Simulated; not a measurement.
# Polarisability and absorbance of two-dimensional Na2H2Pt (model structure)

Aim: how much light one layer of Na2H2Pt (model structure) absorbs, and at which energies. The cell was made here by substitution or stacking, whether or not such a phase is known.

Calculated with an electronic-structure code; DFT, PBE, plane-wave PAW, default files, scalar-relativistic, independent-particle optical response without local fields.

**1. Set-up**

The cell holds 5 atoms: 1 Pt, 2 Na and 2 H. Cell: a = 3.715 Å, b = 5.088 Å, c = 31.400 Å, α = 90.0°, β = 90.0°, γ = 43.1°. All Li replaced by Na in a single layer of Li2H2Pt. Vacuum lies along c. The height across the vacuum is the one that the program set for its solve, not the one typed.

**2. Relaxation**

Spectra hang on bond lengths, so the cell is first brought to its minimum.

This step: DFT, PBE, plane-wave PAW, default files, scalar-relativistic, relaxation.

File input.yaml:

```yaml
crystal:
  lattice:
    - [3.71483072, 0.0, 0.0]
    - [3.71483072, 3.47635034, 0.0]
    - [0.0, 0.0, 19.30264638]
  atoms:
    - { symbol: Pt, position: [0.0, 0.0, 0.5] }
    - { symbol: Na, position: [0.0, 0.5, 0.41734644] }
    - { symbol: Na, position: [0.0, 0.5, 0.58265356] }
    - { symbol: H, position: [0.0, 0.0, 0.40156205] }
    - { symbol: H, position: [0.0, 0.0, 0.59843795] }
  periodic: [true, true, false]
kpoints:
  mp_grid: { grid: [10, 10, 1] }
scf:
  occupations: { method: fermi_dirac, width: 0.05 }
hamiltonian:
  xc: pbe
  pseudopotentials: { kind: paw }
output:
  forces: true
  stress: true
relax:
  f_tol: 0.02
  max_steps: 50
  cell: {}
```

Run with:

```sh
> dft run input.yaml --threads 4 --pin off --max-ram 8192MiB --backend cpu --events-out ev --progress --plain --runs-dir out
```

Numbers of over 12 decimals in the logs are rounded to 6 here.

Output:

```text
Warning: crystal.periodic: the lattice vector that does not repeat stood 0.000° off the slab's normal, 19.303 Å along it as the deck builds it. The run solves the slab on a vector along the normal, 31.400 Å long, with every atom where it was (on the deck's vector they left 15.50 Å outside them, and the widest stretch free of ions among them is 1.60 Å). A fractional position that the run reports is one of the run's ce [...]
crystal.periodic: the lattice vector that does not repeat stood 0.000° off the slab's normal, 19.303 Å along it as the deck builds it. The run solves the slab on a vector along the normal, 31.400 Å long, with every atom where it was (on the deck's vector they left 15.50 Å outside them, and the widest stretch free of ions among them is 1.60 Å). A fractional position that the run reports is one of the run's cell, which [...]
Engine: dft, x86_64-unknown-linux-gnu
Pseudopotentials: kind: paw
Pseudopotential: Pt, paw, valence charge 18, recommended cutoff 420 eV (normal), Pt.paw
Pseudopotential: Na, paw, valence charge 9, recommended cutoff 420 eV (normal), Na.paw
Pseudopotential: H, paw, valence charge 1, recommended cutoff 420 eV (normal), H.paw
Functional definition: PBE
  parameter kappa = 0.804
  parameter beta = 0.066725
  exchange = pbe_x(kappa = kappa, mu = beta*pi^2/3)
  correlation = pbe_c(beta = beta)
Crystal: 5 atoms, lattice volume = 405.507 Å³
Basis set: ecut = 420 eV, 7975 PW (Γ), exchange–correlation on 50×72×432 points (8 copies of the dense FFT grid, shifted against one another)
Bands: 24, of which v1, the nominal top of the filled ones, is band 19 counted from 1 (18 counted from 0)
Symmetry: 8 space group operations
Space group: Pmmm (ITA 47), of the structure as read, at distance tolerance 7.4e-5 Å
k-points: 36 of 100
Non-local potential: Pt, projectors of the file, l = 0: 3, l = 1: 2, l = 2: 2, l = 3: 1
Non-local potential: Na, projectors of the file, l = 0: 3, l = 1: 2, l = 2: 1
Non-local potential: H, projectors of the file, l = 0: 2, l = 1: 1
PAW form: soft (Blöchl's): semilocal exchange-correlation on the pseudo side does not see the compensation charge
PAW one-centre angular grid: Pt, 590 points (default); XC on 64 Gauss nodes
PAW one-centre angular grid: Na, 110 points (default); XC on 64 Gauss nodes
PAW one-centre angular grid: H, 110 points (default); XC on 64 Gauss nodes
Initial density: superposition of atomic densities (neutral atoms: chi_scale 0, normalization atom), corrected by the library's trained network
Initial wavefunctions: pseudopotential atomic-orbital guess
Functional: x = pbe(κ = 0.804, μ = 0.219515), c = pbe(β = 0.066725)
SCF iter   1: F=—  HF=-15528.406796 eV  |F-HF|=—  |Δ(HF+E_count)|=         —  Δρ=2.67e-3  dr2=5.95e-2  ethr=1.77e-3  ⟨swp⟩=10.1  Hψ=5015  notcnv=0
preconditioner: auto → LDOS  [metal: Δε(μ)=0.075 eV  Ē_g=5.655 eV  σ=0.050 eV  W_gap=0.34  n_scr=38 (ndim 8)  ℏωp=6.9 eV  f_vac=0.785  D(μ)=0.60/eV (n_scr^D=4)  β→1.0]
SCF iter   2: F=—  HF=-15528.406059 eV  |F-HF|=—  |Δ(HF+E_count)|=   7.38e-4  Δρ=3.35e-3  dr2=8.58e-2  ethr=1.57e-4  ⟨swp⟩=3.3  Hψ=2248  notcnv=0  defer=13
SCF iter   3: F=—  HF=-15528.394354 eV  |F-HF|=—  |Δ(HF+E_count)|=   1.17e-2  Δρ=1.37e-3  dr2=1.07e-2  ethr=1.57e-4  ⟨swp⟩=2.9  Hψ=1336  notcnv=0  defer=13
SCF iter   4: F=—  HF=-15528.392587 eV  |F-HF|=—  |Δ(HF+E_count)|=   1.77e-3  Δρ=1.62e-4  dr2=1.53e-4  ethr=2.81e-5  ⟨swp⟩=2.1  Hψ=1541  notcnv=0  defer=10
SCF iter   5: F=—  HF=-15528.392567 eV  |F-HF|=—  |Δ(HF+E_count)|=   2.02e-5  Δρ=2.71e-5  dr2=2.14e-6  ethr=4.02e-7  ⟨swp⟩=3.4  Hψ=1631  notcnv=0  defer=10
SCF iter   6: F=—  HF=-15528.392559 eV  |F-HF|=—  |Δ(HF+E_count)|=   7.58e-6  Δρ=7.07e-6  dr2=1.55e-7  ethr=5.64e-9  ⟨swp⟩=2.9  Hψ=1604  notcnv=0  defer=10
SCF iter   7: F=-15528.392560 eV  HF=-15528.392560 eV  |F-HF|=3.79e-8  |Δ(HF+E_count)|=   3.55e-7  Δρ=1.32e-6  dr2=8.20e-9  ethr=2.63e-10  ⟨swp⟩=5.6  Hψ=3151  notcnv=0
SCF 1 converged in 7 iterations: F = -15528.392560 eV  dr2 = 8.20e-9
  greatest PAW one-centre occupation: 1.000 electrons in one spin orbital (limit 2), on the Pt atom at site 0 (counted from 0), in its partial waves of l = 0
relax step   1: F+E_penalty+E_count = -15528.39255954 eV  Δ(F+E_penalty+E_count) = +0.000e0 eV  max|allowed force component| = 1.695e0 eV/Å  Δτ_max = 0.0000 Å  P = -0.768 N/m  Ω = 405.507 Å³  fix = [c, alpha, beta]  reactions: c +0.000 N/m  (7 SCF iters, dr2 threshold 1.00e-7 eV, accepted)
Crystal: 5 atoms, lattice volume = 404.485 Å³
Initial density: handed on by an earlier stage of this run
Initial wavefunctions: those handed on with the density
iter 1 solved again at ethr=4.60e-4 eV; its pass at ethr=3.10e-3 eV (dr2=1.75e-1 eV) is discarded
SCF iter   1: F=—  HF=-15528.901592 eV  |F-HF|=—  |Δ(HF+E_count)|=         —  Δρ=6.17e-3  dr2=1.83e-1  ethr=4.60e-4  ⟨swp⟩=1.9  Hψ=4524  notcnv=0
preconditioner: auto → LDOS  [insulator: Δε(μ)=0.150 eV  Ē_g=5.896 eV  σ=0.050 eV  W_gap=0.61  n_scr=38 (ndim 8)  ℏωp=6.9 eV  f_vac=0.795  D(μ)=0.59/eV (n_scr^D=4)  ε∞_Penn≈2.4  β→1.0]
SCF iter   2: F=—  HF=-15528.874630 eV  |F-HF|=—  |Δ(HF+E_count)|=   2.70e-2  Δρ=3.62e-3  dr2=1.35e-1  ethr=4.60e-4  ⟨swp⟩=4.1  Hψ=1685  notcnv=0  defer=2
SCF iter   3: F=—  HF=-15528.847848 eV  |F-HF|=—  |Δ(HF+E_count)|=   2.68e-2  Δρ=1.30e-3  dr2=9.40e-3  ethr=3.55e-4  ⟨swp⟩=3.3  Hψ=1651  notcnv=0  defer=8
SCF iter   4: F=—  HF=-15528.846410 eV  |F-HF|=—  |Δ(HF+E_count)|=   1.44e-3  Δρ=1.68e-4  dr2=1.33e-4  ethr=2.47e-5  ⟨swp⟩=2.8  Hψ=1459  notcnv=0  defer=8
SCF iter   5: F=—  HF=-15528.846343 eV  |F-HF|=—  |Δ(HF+E_count)|=   6.71e-5  Δρ=3.79e-5  dr2=5.10e-6  ethr=3.49e-7  ⟨swp⟩=3.0  Hψ=1247  notcnv=0  defer=8
SCF iter   6: F=-15528.846344 eV  HF=-15528.846344 eV  |F-HF|=2.65e-7  |Δ(HF+E_count)|=   1.29e-6  Δρ=5.78e-6  dr2=7.20e-8  ethr=1.32e-9  ⟨swp⟩=6.0  Hψ=3381  notcnv=0
SCF 2 converged in 6 iterations: F = -15528.846344 eV  dr2 = 7.20e-8
relax step   2: F+E_penalty+E_count = -15528.84634408 eV  Δ(F+E_penalty+E_count) = -4.538e-1 eV  max|allowed force component| = 2.971e-1 eV/Å  Δτ_max = 0.1950 Å  P = -0.427 N/m  Ω = 404.485 Å³  energy of the carried Pulay correction = +7.231e-5 eV  fix = [c, alpha, beta]  reactions: c +0.000 N/m  (6 SCF iters, dr2 threshold 5.00e-7 eV, accepted)
Crystal: 5 atoms, lattice volume = 404.859 Å³
Basis set: ecut = 420 eV, 7959 PW (Γ), exchange–correlation on 50×72×432 points (8 copies of the dense FFT grid, shifted against one another)
iter 1 solved again at ethr=7.42e-5 eV; its pass at ethr=3.10e-3 eV (dr2=2.82e-2 eV) is discarded
SCF iter   1: F=—  HF=-15528.846251 eV  |F-HF|=—  |Δ(HF+E_count)|=         —  Δρ=2.28e-3  dr2=2.40e-2  ethr=7.42e-5  ⟨swp⟩=2.0  Hψ=4779  notcnv=0
preconditioner: auto → LDOS  [insulator: Δε(μ)=0.133 eV  Ē_g=5.965 eV  σ=0.050 eV  W_gap=0.55  n_scr=38 (ndim 8)  ℏωp=6.9 eV  f_vac=0.805  D(μ)=0.58/eV (n_scr^D=4)  ε∞_Penn≈2.3  β→1.0]
SCF iter   2: F=—  HF=-15528.851542 eV  |F-HF|=—  |Δ(HF+E_count)|=   5.29e-3  Δρ=1.45e-3  dr2=1.54e-2  ethr=6.32e-5  ⟨swp⟩=3.9  Hψ=1584  notcnv=0
SCF iter   3: F=—  HF=-15528.849203 eV  |F-HF|=—  |Δ(HF+E_count)|=   2.34e-3  Δρ=7.50e-4  dr2=3.57e-3  ethr=4.07e-5  ⟨swp⟩=3.1  Hψ=1432  notcnv=0  defer=1
SCF iter   4: F=—  HF=-15528.848619 eV  |F-HF|=—  |Δ(HF+E_count)|=   5.84e-4  Δρ=1.31e-4  dr2=1.29e-4  ethr=9.40e-6  ⟨swp⟩=2.7  Hψ=1462  notcnv=0  defer=1
SCF iter   5: F=—  HF=-15528.848556 eV  |F-HF|=—  |Δ(HF+E_count)|=   6.33e-5  Δρ=4.06e-5  dr2=1.20e-5  ethr=3.39e-7  ⟨swp⟩=2.0  Hψ=1243  notcnv=0  defer=2
SCF iter   6: F=-15528.848554 eV  HF=-15528.848554 eV  |F-HF|=1.79e-7  |Δ(HF+E_count)|=   2.09e-6  Δρ=4.85e-6  dr2=1.73e-7  ethr=1.32e-9  ⟨swp⟩=5.2  Hψ=4002  notcnv=0
SCF 3 converged in 6 iterations: F = -15528.848554 eV  dr2 = 1.73e-7
relax step   3: F+E_penalty+E_count = -15528.84855421 eV  Δ(F+E_penalty+E_count) = -2.210e-3 eV  max|allowed force component| = 2.874e-1 eV/Å  Δτ_max = 0.1285 Å  P = +0.276 N/m  Ω = 404.859 Å³  energy of the carried Pulay correction = +4.585e-5 eV  fix = [c, alpha, beta]  reactions: c +0.000 N/m  (6 SCF iters, dr2 threshold 5.00e-7 eV, accepted)
[...]
relax step   4: F+E_penalty+E_count = -15528.87008621 eV  Δ(F+E_penalty+E_count) = -2.153e-2 eV  max|allowed force component| = 4.255e-2 eV/Å  Δτ_max = 0.0507 Å  P = -0.048 N/m  Ω = 405.640 Å³  energy of the carried Pulay correction = -9.422e-6 eV  fix = [c, alpha, beta]  reactions: c +0.000 N/m  (6 SCF iters, dr2 threshold 5.00e-7 eV, accepted)
[...]
relax step   5: F+E_penalty+E_count = -15528.87081626 eV  Δ(F+E_penalty+E_count) = -7.300e-4 eV  max|allowed force component| = 3.883e-3 eV/Å  Δτ_max = 0.0111 Å  P = -0.048 N/m  Ω = 404.697 Å³  energy of the carried Pulay correction = +5.733e-5 eV  fix = [c, alpha, beta]  reactions: c +0.000 N/m  (6 SCF iters, dr2 threshold 1.13e-7 eV, accepted)
[...]
relax step   6: F+E_penalty+E_count = -15528.87092731 eV  Δ(F+E_penalty+E_count) = -1.111e-4 eV  max|allowed force component| = 3.090e-3 eV/Å  Δτ_max = 0.0027 Å  P = -0.021 N/m  Ω = 404.048 Å³  energy of the carried Pulay correction = +1.034e-4 eV  fix = [c, alpha, beta]  reactions: c +0.000 N/m  (6 SCF iters, dr2 threshold 6.36e-9 eV, accepted)
Initial wavefunctions: pseudopotential atomic-orbital guess (no wavefunctions were taken with the density)
iter 1 solved again at ethr=1.24e-6 eV; its pass at ethr=3.10e-3 eV (dr2=4.73e-4 eV) is discarded
SCF iter   1: F=—  HF=-15528.868321 eV  |F-HF|=—  |Δ(HF+E_count)|=         —  Δρ=8.11e-5  dr2=8.18e-7  ethr=1.24e-6  ⟨swp⟩=4.6  Hψ=7320  notcnv=0
eigensolver tolerance schedule: the retry pair's looser diagonalisation over-reported the residual by 577.06 of it (diagonalisation noise at 0.30 of the residual, at the tolerance the schedule requests for it); recorded, not acted on — ethr = c·dr2/N_el stays at c = 1.0e-1
preconditioner: auto → LDOS  [insulator: Δε(μ)=0.152 eV  Ē_g=5.625 eV  σ=0.050 eV  W_gap=0.63  n_scr=42 (ndim 8)  ℏωp=6.9 eV  f_vac=0.799  D(μ)=0.65/eV (n_scr^D=4)  ε∞_Penn≈2.5  β→1.0]
SCF iter   2: F=—  HF=-15528.870842 eV  |F-HF|=—  |Δ(HF+E_count)|=   2.52e-3  Δρ=7.35e-6  dr2=4.46e-7  ethr=2.15e-9  ⟨swp⟩=3.7  Hψ=2210  notcnv=0
SCF iter   3: F=—  HF=-15528.870823 eV  |F-HF|=—  |Δ(HF+E_count)|=   1.97e-5  Δρ=4.83e-6  dr2=8.51e-8  ethr=1.17e-9  ⟨swp⟩=2.2  Hψ=1220  notcnv=0
SCF iter   4: F=—  HF=-15528.870839 eV  |F-HF|=—  |Δ(HF+E_count)|=   1.68e-5  Δρ=2.43e-6  dr2=3.01e-8  ethr=2.24e-10  ⟨swp⟩=3.1  Hψ=1434  notcnv=0
SCF iter   5: F=—  HF=-15528.870842 eV  |F-HF|=—  |Δ(HF+E_count)|=   2.39e-6  Δρ=5.53e-7  dr2=1.83e-9  ethr=7.93e-11  ⟨swp⟩=2.0  Hψ=1131  notcnv=0
SCF iter   6: F=—  HF=-15528.870842 eV  |F-HF|=—  |Δ(HF+E_count)|=   4.06e-7  Δρ=1.35e-7  dr2=9.45e-11  ethr=4.81e-12  ⟨swp⟩=2.9  Hψ=1514  notcnv=0
SCF iter   7: F=-15528.870842 eV  HF=-15528.870842 eV  |F-HF|=7.23e-9  |Δ(HF+E_count)|=   6.57e-8  Δρ=2.86e-8  dr2=3.42e-12  ethr=1.00e-12  ⟨swp⟩=8.1  Hψ=4355  notcnv=0
SCF 7 converged in 7 iterations: F = -15528.870842 eV  dr2 = 3.42e-12
relax step   7: F+E_penalty+E_count = -15528.87084231 eV  Δ(F+E_penalty+E_count) = +8.500e-5 eV  max|allowed force component| = 3.083e-3 eV/Å  Δτ_max = 0.0000 Å  P = -0.017 N/m  Ω = 404.048 Å³  fix = [c, alpha, beta]  reactions: c +0.000 N/m  stress off target by 3.41e-2 N/m on what of the cell is left free  SCF on the basis re-selected at this cell (its energy is not comparable with the rows above)  (7 SCF iters)
basis re-selected at this cell: Δ(F+E_penalty+E_count) = +8.500e-5 eV, ΔP = +0.004 N/m vs the last step (what re-selecting the basis moved, of the pressure what is left beyond the Pulay correction that the steps carried, after the strain that the cell walked since its last selection, with what the two solves' SCF thresholds leave and, on support functions, any second-order correction that the steps lacked; it is no m [...]
SCF converged after 7 iterations
Free energy (F): -15528.870842 eV
Harris-Foulkes:  -15528.870842 eV  (|F-HF|=7.23e-9)
Internal energy: -15528.865246 eV  (E = F + TS)
E sigma→0 (E₀):  -15528.868044 eV
Entropy (-TS):   -0.005596 eV (-1.119 meV/atom)
Fermi energy:    -1.832890 eV
--- Per-component energies (eV) ---
  E_band       = -1108.955986
  E_kinetic    = 908.992040
  E_local      = -70818.867805  (includes V_loc(G=0)·N_el)
  E_nonlocal   = 433.359191
  E_hartree    = 34582.548771
  E_xc         = -358.475093
  E_vxc        = -427.047869  (∫ρ·V_xc dr)
  E_paw        = -9981.765369  (= ΣΔE_a)
  E_vpaw       = -370.486701  (= ΣTr[D̂ρ^β])
  E_aug_tail   = -0.002412  (compensation charges beyond the density's cutoff)
  E_ewald      = 29705.345431
  E_smearing   = -0.005596  (= −TS)
  E_closure    = -0.000000  (closes the sum)
  Σ components = -15528.870842   (vs F -15528.870842, Δ=0.00e0)
--- Forces (eV/Å), atoms counted from 1 ---
  atom   1  Pt     0.00000000     0.00000000     0.00000000
  atom   2  Na     0.00000000    -0.00000000     0.00308291
  atom   3  Na     0.00000000     0.00000000    -0.00308291
  atom   4  H      0.00000000     0.00000000     0.00300436
  atom   5  H     -0.00000000    -0.00000000    -0.00300436
  max |Σ_I F_I| component: 1.24e-27 eV/Å
--- 2D stress c σ (N/m, compression-positive) ---
       -0.034124       0.000000       0.000000
        0.000000       0.000275       0.000000
        0.000000       0.000000       0.000000
  P = ½ c Tr σ = -0.0169 N/m
--- Relaxed structure (6 steps of the walk, 6 accepted, 1 SCFs on fresh bases) ---
  F+E_penalty+E_count = -15528.87084231 eV   max|allowed force component| = 3.083e-3 eV/Å   (the final SCF, on the basis selected at the relaxed cell)
  cell:  # Å, volume = 404.0477 Å³
    - [3.667099, 0.0, 0.0]
    - [3.667099, 3.508925, 0.0]
    - [0.0, 0.0, 31.400452]
  atoms:
    - { symbol: Pt, position: [0, 0, 0.307363] }
    - { symbol: Na, position: [5.551115123125783e-17, 0.500000, 0.259679] }
    - { symbol: Na, position: [5.551115123125783e-17, 0.500000, 0.355046] }
    - { symbol: H, position: [0, 0, 0.253895] }
    - { symbol: H, position: [0, 0, 0.360830] }
```

Wall time 21 s (4 threads of Intel Xeon Platinum 8488C (Sapphire Rapids), shared host); peak memory 0.92 GiB.

With the open boundary the program solves in a cell lengthened to 31.4 Å along the normal; volumes below are of that cell.

The steps of the relaxation:

| step | energy less that of the first step (eV) | largest force component (eV/Å) | volume (Å³) |
| --- | --- | --- | --- |
| 1 | 0.0000 | 1.6947 | 405.51 |
| 2 | -0.4538 | 0.2971 | 404.49 |
| 3 | -0.4560 | 0.2874 | 404.86 |
| 4 | -0.4775 | 0.0425 | 405.64 |
| 5 | -0.4783 | 0.0039 | 404.70 |
| 6 | -0.4784 | 0.0031 | 404.05 |
| 7* | -0.4783 | 0.0031 | 404.05 |

Relaxation steps marked * repeat the geometry before them on a plane-wave basis chosen anew for their cell, so energy and pressure can jump there.

Forces are held to the 8 operations that the run works with; a distortion that breaks them can't arise in this run.

| cell as run | before | after | change |
| --- | --- | --- | --- |
| a (Å) | 3.715 | 3.667 | -1.3 % |
| b (Å) | 5.088 | 5.075 | -0.2 % |
| γ (°) | 43.10 | 43.74 | +1.5 % |

The atoms that moved most (Å, along periodic axes as changes of fractional coordinates times the final cell, across vacuum about the mean position):

| atom | dx | dy | dz | length |
| --- | --- | --- | --- | --- |
| H4 | 0.000 | 0.000 | 0.221 | 0.221 |
| H5 | 0.000 | 0.000 | -0.221 | 0.221 |
| Na3 | 0.000 | 0.000 | -0.098 | 0.098 |
| Na2 | 0.000 | 0.000 | 0.098 | 0.098 |

Final coordinates:

```xyz
5
Lattice="3.6671 0.0000 0.0000 3.6671 3.5089 0.0000 0.0000 0.0000 31.4005" Properties=species:S:1:pos:R:3
Pt    0.0000    0.0000    9.6513
Na    1.8335    1.7545    8.1540
Na    1.8335    1.7545   11.1486
H     0.0000    0.0000    7.9724
H     0.0000    0.0000   11.3302
```

The relaxation ends with a largest force component of 0.0031 eV/Å.

(Continued in part 2 of 2.)

[Logs are printed without paths, hosts, clocks, repeated set-up lines and the standing remarks that a program may print on its own settings, such as how far it seeks lower states.]

[Hosts, paths, dates, database ids (printed as entryN), source tags and the programs' standing remarks are cut or masked in the printed files.]
